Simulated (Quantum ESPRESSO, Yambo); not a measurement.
An input for Yambo 5.3.0 (CaF2 (Fluorite)):

```
optics
bss
bse
em1s
dipoles
rim_cut
RandQpts= 1000000
RandGvec= 1 RL
Chimod= "HARTREE"
BSKmod= "SEX"
BSEmod= "resonant"
BSSmod= "d"
BSENGexx= 20 Ry
BSENGBlk= 4 Ry
% BSEQptR
 1 | 1 |
%
% BSEBands
 7 | 13 |
%
% BEnRange
 0 | 13 | eV
%
% BDmRange
 0.1 | 0.1 | eV
%
BEnSteps= 131
% BLongDir
 1 | 0 | 0 |
%
% BndsRnXs
 2 | 21 |
%
NGsBlkXs= 4 Ry
% LongDrXs
 1 | 1 | 1 |
%
% KfnQP_E
 2.966 | 1.0 | 1.0 |
%
WRbsWF
FFTGvecs= 32 Ry
```

```sh
OMP_NUM_THREADS=1 mpirun -n 8 yambo -F bse9.in -J bse9 -C bse9 > bse9.log
```

The stored states that it reads are on a 8×8×8 mesh. It takes space group Fm-3m (No. 225, cubic). The conventional cell has a = 5.462 Å, b = 5.462 Å, c = 5.462 Å, α = 90.00°, β = 90.00°, γ = 90.00°. Ca has 8 F at 2.37 Å nearest. Nearest to F lie 4 Ca at 2.37 Å. Farther neighbours and most contacts between anions are not listed.

**Question.** Estimate wall time and host memory on 8 MPI ranks of Arm Neoverse V2, shared host.

It took 88 s; on shared hardware allow 44 s to 2.9 min. Peak host memory was 5.0 GiB.

The kernel grows as the square of the matrix size, and full diagonalisation as its cube.

[Paths, hosts, dates, memory and timing lines, banners, echoed tables and standing remarks are left out of the program output.]

[Logs are printed without paths, hosts, clocks, repeated set-up lines and the standing remarks that a program may print on its own settings, such as how far it seeks lower states.]

[Runs of the session that timed out or met a known fault of the program may be left out.]

[Hosts, paths, dates, database ids (printed as entryN), source tags and the programs' standing remarks are cut or masked in the printed files.]

[This study's Quantum ESPRESSO runs used version 7.5.]
